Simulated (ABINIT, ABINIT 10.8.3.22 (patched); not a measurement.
# How the form of the self-energy moves the gap of BAs (F-43m)

Wanted: the gap of BAs (F-43m) under several approximations, with cost.

Method: LDA and many-body steps on it, plane waves, in ABINIT 10.8.3.22 (patched build).

**What was measured.**

- Gap 2.02 eV: indirect gap from square root of absorption coefficient, average of three samples; transmission and reflection spectroscopy; 300 K; bulk crystal (CVT-grown platelets about 10 um thick) (“Optical properties of cubic boron arsenide”, 2019, arxiv:1911.04914).

- Gap 4.12 eV: direct gap from square of absorption coefficient, average of two samples; spectroscopic ellipsometry; 300 K; bulk crystal (CVT-grown opaque bulk crystals) (“Optical properties of cubic boron arsenide”, 2019, arxiv:1911.04914).

- Gap 1.82 eV: indirect optical gap from absorption edge; UV-visible absorption; 300 K; bulk crystal (single crystal grown by chemical vapor transport) (“Basic Physical Properties of Cubic Boron Arsenide”, 2019, arxiv:1911.11281).

Most raw output is cut from this account.

## (1) The structure

The structure is cubic, space group F-43m (No. 216). Conventional cell: a = 4.777 Å, b = 4.777 Å, c = 4.777 Å, α = 90.00°, β = 90.00°, γ = 90.00°. Nearest to B lie 4 As at 2.07 Å. Nearest to As lie 4 B at 2.07 Å. Farther neighbours are not listed.

The cell and positions come from the Crystallography Open Database and are kept as given unless a step says otherwise.

## (2) Empty states on the mesh, 4×4×4 mesh, 50 bands

This step: ABINIT 10.8.3.22 (patched build); DFT, LDA, plane waves, norm-conserving pseudopotentials.

The sums over transitions need many empty states on a uniform mesh; this step solves for them.

The input, run.abi:

```
acell 3*1.0 Angstrom
rprim 
  -0.000000000000 2.388500000000 2.388500000000
  2.388500000000 -0.000000000000 2.388500000000
  2.388500000000 2.388500000000 -0.000000000000
ntypat 2
znucl 5 33
natom 2
typat 1 2
xred 
  0.000000000000 0.000000000000 0.000000000000
  0.250000000000 0.250000000000 0.250000000000
pp_dirpath "pseudos"
pseudos "B.upf, As.upf"
ecut 34
ngkpt 4 4 4
nshiftk 1
shiftk 0 0 0
kptopt 1
chksymbreak 0
iscf -2
irdden 1
istwfk *1
nband 50
nbdbuf 4
tolwfr 1e-09
nstep 60
prtvol 0
indata_prefix "in"
outdata_prefix "out"
tmpdata_prefix "tmp"
```

Command:

```console
$ abinit run.abi > log
```

Run time: 12 s. Hardware: 1 MPI rank of Arm Neoverse V2, shared host; peak memory 0.07 GiB.

Numbers from this step:

* gap: 1.352 eV
* k of the valence top: 0, 0, 0
* k of the conduction bottom: 0.5, 0.5, 0
* least direct gap: 3.265 eV
* k points computed: 8
* lowest point of the top converged band, above the valence top: 56.5741 eV

On this mesh the gap is 1.352 eV.

The density comes from a self-consistent run that is not shown.

## (3) Screening, 4×4×4 mesh, 46 bands, screening to 152.4 eV

The RPA dielectric matrix is built and inverted for each q.

This step: RPA screening on LDA, plane waves, norm-conserving pseudopotentials.

Changes to run.abi since step 2:

```diff
@@ -20,10 +20,11 @@
 chksymbreak 0
-iscf -2
-irdden 1
 istwfk *1
-nband 50
-nbdbuf 4
-tolwfr 1e-09
-nstep 60
-prtvol 0
+occopt 1
+irdwfk 1
+optdriver 3
+nband 46
+ecuteps 5.6
+inclvkb 2
+awtr 1
+symchi 1
 indata_prefix "in"
```

Command:

```console
$ abinit run.abi > log
```

Run time: 11 s. Hardware: 1 MPI rank; peak memory 0.15 GiB.

This step gave:

| Property | Result |
| --- | --- |
| ε∞ with local fields, on this mesh, along the program's q direction | 14.11 |
| the same without local fields | 15.47 |
| plasma frequency | 30.18 eV |
| plane waves in the screening matrix | 113 |

Local fields lower ε∞ by 9 %. On a Γ-centred mesh this coarse the value itself is usually too large, while a short band sum pulls it down.

## (4) G0W0, Godby-Needs plasmon pole

The self-energy is evaluated for the states that the input lists, and the levels follow from it, in one-shot runs by the linearised quasiparticle equation.

This step: G0W0 on LDA, plane waves, norm-conserving pseudopotentials.

Changes to run.abi since step 3:

```diff
@@ -23,8 +23,17 @@
 irdwfk 1
-optdriver 3
+optdriver 4
 nband 46
+gwcalctyp 0
+ecutsigx 34
+symsigma 1
+nkptgw 2
+kptgw 
+  0.0000000000 0.0000000000 0.0000000000
+  0.5000000000 0.5000000000 0.0000000000
+bdgw 
+  7 12
+  8 11
 ecuteps 5.6
-inclvkb 2
-awtr 1
-symchi 1
+irdscr 1
+ppmodel 1
 indata_prefix "in"
```

Command:

```console
$ abinit run.abi > log
```

Run time: 4.5 s. Hardware: 1 MPI rank; peak memory 0.15 GiB.

Numbers from this step:

* G0W0 gap on the points computed: 2.287 eV
* starting gap on the mesh: 1.352 eV
* k of the valence top: 0, 0, 0
* k of the conduction bottom: 0.5, 0.5, 0
* Z at the valence top: 0.805
* Z at the conduction bottom: 0.819
* least direct G0W0 gap on the computed points: 4.106 eV

The gap on the mesh goes from 1.35 eV to 2.29 eV, a correction of +0.94 eV.

## (5) G0W0, Hybertsen-Louie plasmon pole

Changes to run.abi since step 4:

```diff
@@ -37,3 +37,3 @@
 irdscr 1
-ppmodel 1
+ppmodel 2
 indata_prefix "in"
```

Command:

```console
$ abinit run.abi > log
```

Run time: 4.9 s. Hardware: 1 MPI rank; peak memory 0.15 GiB.

This step gave:

| Item | Value |
| --- | --- |
| G0W0 gap on the points computed | 2.312 eV |
| starting gap on the mesh | 1.352 eV |
| k of the valence top | 0, 0, 0 |
| k of the conduction bottom | 0.5, 0.5, 0 |
| Z at the valence top | 0.855 |
| Z at the conduction bottom | 0.861 |
| least direct G0W0 gap on the computed points | 4.230 eV |

Against G0W0 in ABINIT (4×4×4 mesh, 46 bands, screening to 152.4 eV, Godby-Needs plasmon pole), the gap moves by +0.025 eV.

## (6) G0W0, von der Linden-Horsch plasmon pole

Changes to run.abi since step 5:

```diff
@@ -37,3 +37,3 @@
 irdscr 1
-ppmodel 2
+ppmodel 3
 indata_prefix "in"
```

Command:

```console
$ abinit run.abi > log
```

Elapsed: 3 s, on 1 MPI rank; peak memory 0.15 GiB.

This step gave:

```yaml
g0w0_gap_on_the_points_computed: 2.290 eV
starting_gap_on_the_mesh: 1.352 eV
k_of_the_valence_top: 0, 0, 0
k_of_the_conduction_bottom: 0.5, 0.5, 0
least_direct_g0w0_gap_on_the_computed_points: 4.212 eV
```

Against G0W0 in ABINIT (4×4×4 mesh, 46 bands, screening to 152.4 eV, Godby-Needs plasmon pole), the gap moves by +0.003 eV.

## (7) G0W0, Engel-Farid plasmon pole

Changes to run.abi since step 6:

```diff
@@ -37,3 +37,3 @@
 irdscr 1
-ppmodel 3
+ppmodel 4
 indata_prefix "in"
```

Command:

```console
$ abinit run.abi > log
```

Wall time 2.9 s (1 MPI rank); peak memory 0.15 GiB.

Numbers from this step:

| Item | Value |
| --- | --- |
| G0W0 gap on the points computed | 2.285 eV |
| starting gap on the mesh | 1.352 eV |
| k of the valence top | 0, 0, 0 |
| k of the conduction bottom | 0.5, 0.5, 0 |
| least direct G0W0 gap on the computed points | 4.165 eV |

Against G0W0 in ABINIT (4×4×4 mesh, 46 bands, screening to 152.4 eV, Godby-Needs plasmon pole), the gap moves by −0.002 eV.

## (8) One-shot SEX

This step: one-shot SEX on LDA, plane waves, norm-conserving pseudopotentials.

Changes to run.abi since step 7:

```diff
@@ -25,3 +25,3 @@
 nband 46
-gwcalctyp 0
+gwcalctyp 6
 ecutsigx 34
@@ -37,3 +37,2 @@
 irdscr 1
-ppmodel 4
 indata_prefix "in"
```

Command:

```console
$ abinit run.abi > log
```

It took 2 s on 1 MPI rank; peak memory 0.14 GiB.

Numbers from this step:

- quasiparticle gap on the points computed: 1.185 eV
- starting gap on the mesh: 1.352 eV
- k of the valence top: 0, 0, 0
- k of the conduction bottom: 0.5, 0.5, 0
- least direct quasiparticle gap on the computed points: 3.925 eV

Against G0W0 in ABINIT (4×4×4 mesh, 46 bands, screening to 152.4 eV, Godby-Needs plasmon pole), the gap moves by −1.102 eV.

## (9) One-shot COHSEX

This step: one-shot COHSEX on LDA, plane waves, norm-conserving pseudopotentials.

Changes to run.abi since step 8:

```diff
@@ -25,3 +25,3 @@
 nband 46
-gwcalctyp 6
+gwcalctyp 7
 ecutsigx 34
```

Command:

```console
$ abinit run.abi > log
```

It took 2 s on 1 MPI rank; peak memory 0.14 GiB.

This step gave:

```yaml
quasiparticle_gap_on_the_points_computed: 2.855 eV
starting_gap_on_the_mesh: 1.352 eV
k_of_the_valence_top: 0, 0, 0
k_of_the_conduction_bottom: 0.5, 0.5, 0
least_direct_quasiparticle_gap_on_the_computed_points: 4.684 eV
```

Against G0W0 in ABINIT (4×4×4 mesh, 46 bands, screening to 152.4 eV, Godby-Needs plasmon pole), the gap moves by +0.568 eV.

## (10) One-shot Hartree-Fock

This step: one-shot Hartree-Fock on LDA, plane waves, norm-conserving pseudopotentials.

Changes to run.abi since step 9:

```diff
@@ -24,4 +24,4 @@
 optdriver 4
-nband 46
-gwcalctyp 7
+nband 13
+gwcalctyp 5
 ecutsigx 34
@@ -35,4 +35,4 @@
   8 11
-ecuteps 5.6
-irdscr 1
+ixc_sigma 40
+fftgw 31
 indata_prefix "in"
```

Command:

```console
$ abinit run.abi > log
```

The job ended after 1.9 s (1 MPI rank; peak memory 0.13 GiB).

This step gave:

```
quasiparticle gap on the points computed              : 7.963 eV
starting gap on the mesh                              : 1.352 eV
k of the valence top                                  : 0, 0, 0
k of the conduction bottom                            : 0.5, 0.5, 0
least direct quasiparticle gap on the computed points : 9.719 eV
```

Against G0W0 in ABINIT (4×4×4 mesh, 46 bands, screening to 152.4 eV, Godby-Needs plasmon pole), the gap moves by +5.676 eV.

## (11) Screening, 4×4×4 mesh, 46 bands, screening to 152.4 eV

This step: RPA screening on LDA, plane waves, norm-conserving pseudopotentials.

Changes to run.abi since step 10:

```diff
@@ -23,16 +23,14 @@
 irdwfk 1
-optdriver 4
-nband 13
-gwcalctyp 5
-ecutsigx 34
-symsigma 1
-nkptgw 2
-kptgw 
-  0.0000000000 0.0000000000 0.0000000000
-  0.5000000000 0.5000000000 0.0000000000
-bdgw 
-  7 12
-  8 11
-ixc_sigma 40
-fftgw 31
+optdriver 3
+nband 46
+ecuteps 5.6
+inclvkb 2
+awtr 1
+symchi 1
+gwcalctyp 2
+nfreqre 16
+freqremax 40 eV
+nfreqim 8
+spmeth 1
+nomegasf 120
 indata_prefix "in"
```

Command:

```console
$ abinit run.abi > log
```

Wall time 16 s (1 MPI rank); peak memory 0.18 GiB.

This step gave:

```
ε∞ with local fields, on this mesh, along the program's q direction : 14.22
the same without local fields                                       : 15.59
plasma frequency                                                    : 30.18 eV
plane waves in the screening matrix                                 : 113
```

## (12) G0W0, contour deformation

This step: G0W0 on LDA, plane waves, norm-conserving pseudopotentials.

Changes to run.abi since step 11:

```diff
@@ -23,14 +23,16 @@
 irdwfk 1
-optdriver 3
+optdriver 4
 nband 46
+gwcalctyp 2
+ecutsigx 34
+symsigma 1
+nkptgw 2
+kptgw 
+  0.0000000000 0.0000000000 0.0000000000
+  0.5000000000 0.5000000000 0.0000000000
+bdgw 
+  7 12
+  8 11
 ecuteps 5.6
-inclvkb 2
-awtr 1
-symchi 1
-gwcalctyp 2
-nfreqre 16
-freqremax 40 eV
-nfreqim 8
-spmeth 1
-nomegasf 120
+irdscr 1
 indata_prefix "in"
```

Command:

```console
$ abinit run.abi > log
```

Wall time 3.5 s (1 MPI rank); peak memory 0.19 GiB.

Numbers from this step:

- G0W0 gap on the points computed: 2.271 eV
- starting gap on the mesh: 1.352 eV
- k of the valence top: 0, 0, 0
- k of the conduction bottom: 0.5, 0.5, 0
- least direct G0W0 gap on the computed points: 4.095 eV

Against G0W0 in ABINIT (4×4×4 mesh, 46 bands, screening to 152.4 eV, Godby-Needs plasmon pole), the gap moves by −0.016 eV.

## (13) Screening, 4×4×4 mesh, 46 bands, screening to 152.4 eV

This step: RPA screening on LDA, plane waves, norm-conserving pseudopotentials.

Changes to run.abi since step 12:

```diff
@@ -23,16 +23,11 @@
 irdwfk 1
-optdriver 4
+optdriver 3
 nband 46
-gwcalctyp 2
-ecutsigx 34
-symsigma 1
-nkptgw 2
-kptgw 
-  0.0000000000 0.0000000000 0.0000000000
-  0.5000000000 0.5000000000 0.0000000000
-bdgw 
-  7 12
-  8 11
 ecuteps 5.6
-irdscr 1
+inclvkb 2
+awtr 1
+symchi 1
+gwcalctyp 1
+nfreqre 0
+nfreqim 16
 indata_prefix "in"
```

Command:

```console
$ abinit run.abi > log
```

Wall time 22 s (1 MPI rank); peak memory 0.15 GiB.

Numbers from this step:

```
ε∞ with local fields, on this mesh, along the program's q direction : 14.11
the same without local fields                                       : 15.47
plasma frequency                                                    : 30.18 eV
plane waves in the screening matrix                                 : 113
```

## (14) G0W0, analytic continuation

This step: G0W0 on LDA, plane waves, norm-conserving pseudopotentials.

Changes to run.abi since step 13:

```diff
@@ -23,11 +23,18 @@
 irdwfk 1
-optdriver 3
+optdriver 4
 nband 46
+gwcalctyp 1
+ecutsigx 34
+symsigma 1
+nkptgw 2
+kptgw 
+  0.0000000000 0.0000000000 0.0000000000
+  0.5000000000 0.5000000000 0.0000000000
+bdgw 
+  7 12
+  8 11
 ecuteps 5.6
-inclvkb 2
-awtr 1
-symchi 1
-gwcalctyp 1
-nfreqre 0
-nfreqim 16
+irdscr 1
+nomegasi 12
+omegasimax 25 eV
 indata_prefix "in"
```

Command:

```console
$ abinit run.abi > log
```

Run time: 4.5 s. Hardware: 1 MPI rank; peak memory 0.18 GiB.

This step gave:

```yaml
g0w0_gap_on_the_points_computed: 2.067 eV
starting_gap_on_the_mesh: 1.352 eV
k_of_the_valence_top: 0, 0, 0
k_of_the_conduction_bottom: 0.5, 0.5, 0
least_direct_g0w0_gap_on_the_computed_points: 3.806 eV
```

Against G0W0 in ABINIT (4×4×4 mesh, 46 bands, screening to 152.4 eV, Godby-Needs plasmon pole), the gap moves by −0.220 eV.

## (15) Side by side

Times are wall times on 1 MPI rank of Arm Neoverse V2, shared host, good to a factor of about two. A run's time includes the screening step that it read.

| run | mesh | bands | screening cutoff (eV) | DFT gap (eV) | gap on the mesh (eV) | direct (eV) | ε∞ used | time |
| --- | --- | --- | --- | --- | --- | --- | --- | --- |
| G0W0, Godby-Needs plasmon pole | 4×4×4 | 46 | 152.4 | 1.352 | 2.287 | 4.106 | 14.11 | 15 s |
| G0W0, Hybertsen-Louie plasmon pole | 4×4×4 | 46 | 152.4 | 1.352 | 2.312 | 4.230 | 14.11 | 16 s |
| G0W0, von der Linden-Horsch plasmon pole | 4×4×4 | 46 | 152.4 | 1.352 | 2.290 | 4.212 | 14.11 | 14 s |
| G0W0, Engel-Farid plasmon pole | 4×4×4 | 46 | 152.4 | 1.352 | 2.285 | 4.165 | 14.11 | 14 s |
| one-shot SEX | 4×4×4 | 46 | 152.4 | 1.352 | 1.185 | 3.925 | 14.11 | 13 s |
| one-shot COHSEX | 4×4×4 | 46 | 152.4 | 1.352 | 2.855 | 4.684 | 14.11 | 13 s |
| one-shot Hartree-Fock | 4×4×4 | - | - | 1.352 | 7.963 | 9.719 | - | 1.9 s |
| G0W0, contour deformation | 4×4×4 | 46 | 152.4 | 1.352 | 2.271 | 4.095 | 14.22 | 19 s |
| G0W0, analytic continuation | 4×4×4 | 46 | 152.4 | 1.352 | 2.067 | 3.806 | 14.11 | 27 s |

## (16) Outcome

```
G0W0, Godby-Needs plasmon pole           : 2.287 eV
G0W0, Hybertsen-Louie plasmon pole       : 2.312 eV
G0W0, von der Linden-Horsch plasmon pole : 2.290 eV
G0W0, Engel-Farid plasmon pole           : 2.285 eV
one-shot SEX                             : 1.185 eV
one-shot COHSEX                          : 2.855 eV
one-shot Hartree-Fock                    : 7.963 eV
G0W0, contour deformation                : 2.271 eV
G0W0, analytic continuation              : 2.067 eV
known limits                             : not at the basis limit; exchange with frozen shells missing; no spin-orbit coupling; coarse k mesh
```

What this shows: G0W0, Hybertsen-Louie plasmon pole: +0.025 eV against G0W0, Godby-Needs plasmon pole. G0W0, von der Linden-Horsch plasmon pole: +0.003 eV against G0W0, Godby-Needs plasmon pole. G0W0, Engel-Farid plasmon pole: −0.002 eV against G0W0, Godby-Needs plasmon pole. One-shot SEX: −1.102 eV against G0W0, Godby-Needs plasmon pole. One-shot COHSEX: +0.568 eV against G0W0, Godby-Needs plasmon pole. One-shot Hartree-Fock: +5.676 eV against G0W0, Godby-Needs plasmon pole. G0W0, contour deformation: −0.016 eV against G0W0, Godby-Needs plasmon pole. G0W0, analytic continuation: −0.220 eV against G0W0, Godby-Needs plasmon pole. Bare exchange alone opens the gap to 7.96 eV; against G0W0, correlation takes back 5.68 eV. Static COHSEX lies above G0W0: it lacks the factor Z and overstates the Coulomb hole of the filled states. Against experiment, by G0W0, Godby-Needs plasmon pole: the gap of 2.29 eV lies +0.27 eV from the measured 2.02 eV (indirect, 300 K, 2019); the direct gap of 4.11 eV lies −0.01 eV from the measured 4.12 eV (direct, 300 K, 2019); the gap of 2.29 eV lies +0.47 eV from the measured 1.82 eV (indirect, 300 K, 2019). An exciton line or allowed optical edge lies below the quasiparticle gap by the binding energy; a forbidden edge can push the onset above it. These are gaps on the mesh, at modest bands and cutoff. The calculation has static nuclei and no excitons; a measured gap holds zero-point and thermal motion, which mostly lowers it. Bands and cutoff are finite, so the gap is not at the basis limit. The miss can reach some tenths of an eV and take either sign; the mesh is an error of its own. In the G0W0 runs levels were corrected at 2 k points alone, so a gap called «on the mesh» is the least over those, and an edge elsewhere would be missed. The 4×4×4 mesh is coarse for this cell, which bears on the long-range parts of exchange and screening. The norm-conserving file of at least one element keeps a d shell over frozen s and p shells of the same row. Exchange with those shells is missing from the self-energy, an error of 0.3 to 0.9 eV in cases checked, whose sign depends on which edge lies on those atoms. The many-body steps are scalar-relativistic: spin-orbit coupling is not in them.

[Paths, hosts, dates, memory and timing lines, banners, echoed tables and standing remarks are left out of the program output.]

[Logs are printed without paths, hosts, clocks, repeated set-up lines and the standing remarks that a program may print on its own settings, such as how far it seeks lower states.]

[Runs of the session that timed out or met a known fault of the program may be left out.]

[Hosts, paths, dates, database ids (printed as entryN), source tags and the programs' standing remarks are cut or masked in the printed files.]

[G0W0 gaps are taken among the corrected bands and points alone; a level outside them can change the order at an edge.]

[Where the unnamed code stands beside ABINIT at settings called matched, ABINIT's density can come from a denser mesh and the files from another edition; pairs whose starting gaps differed by over 0.03 eV were left out, so agreement reads better than it is.]
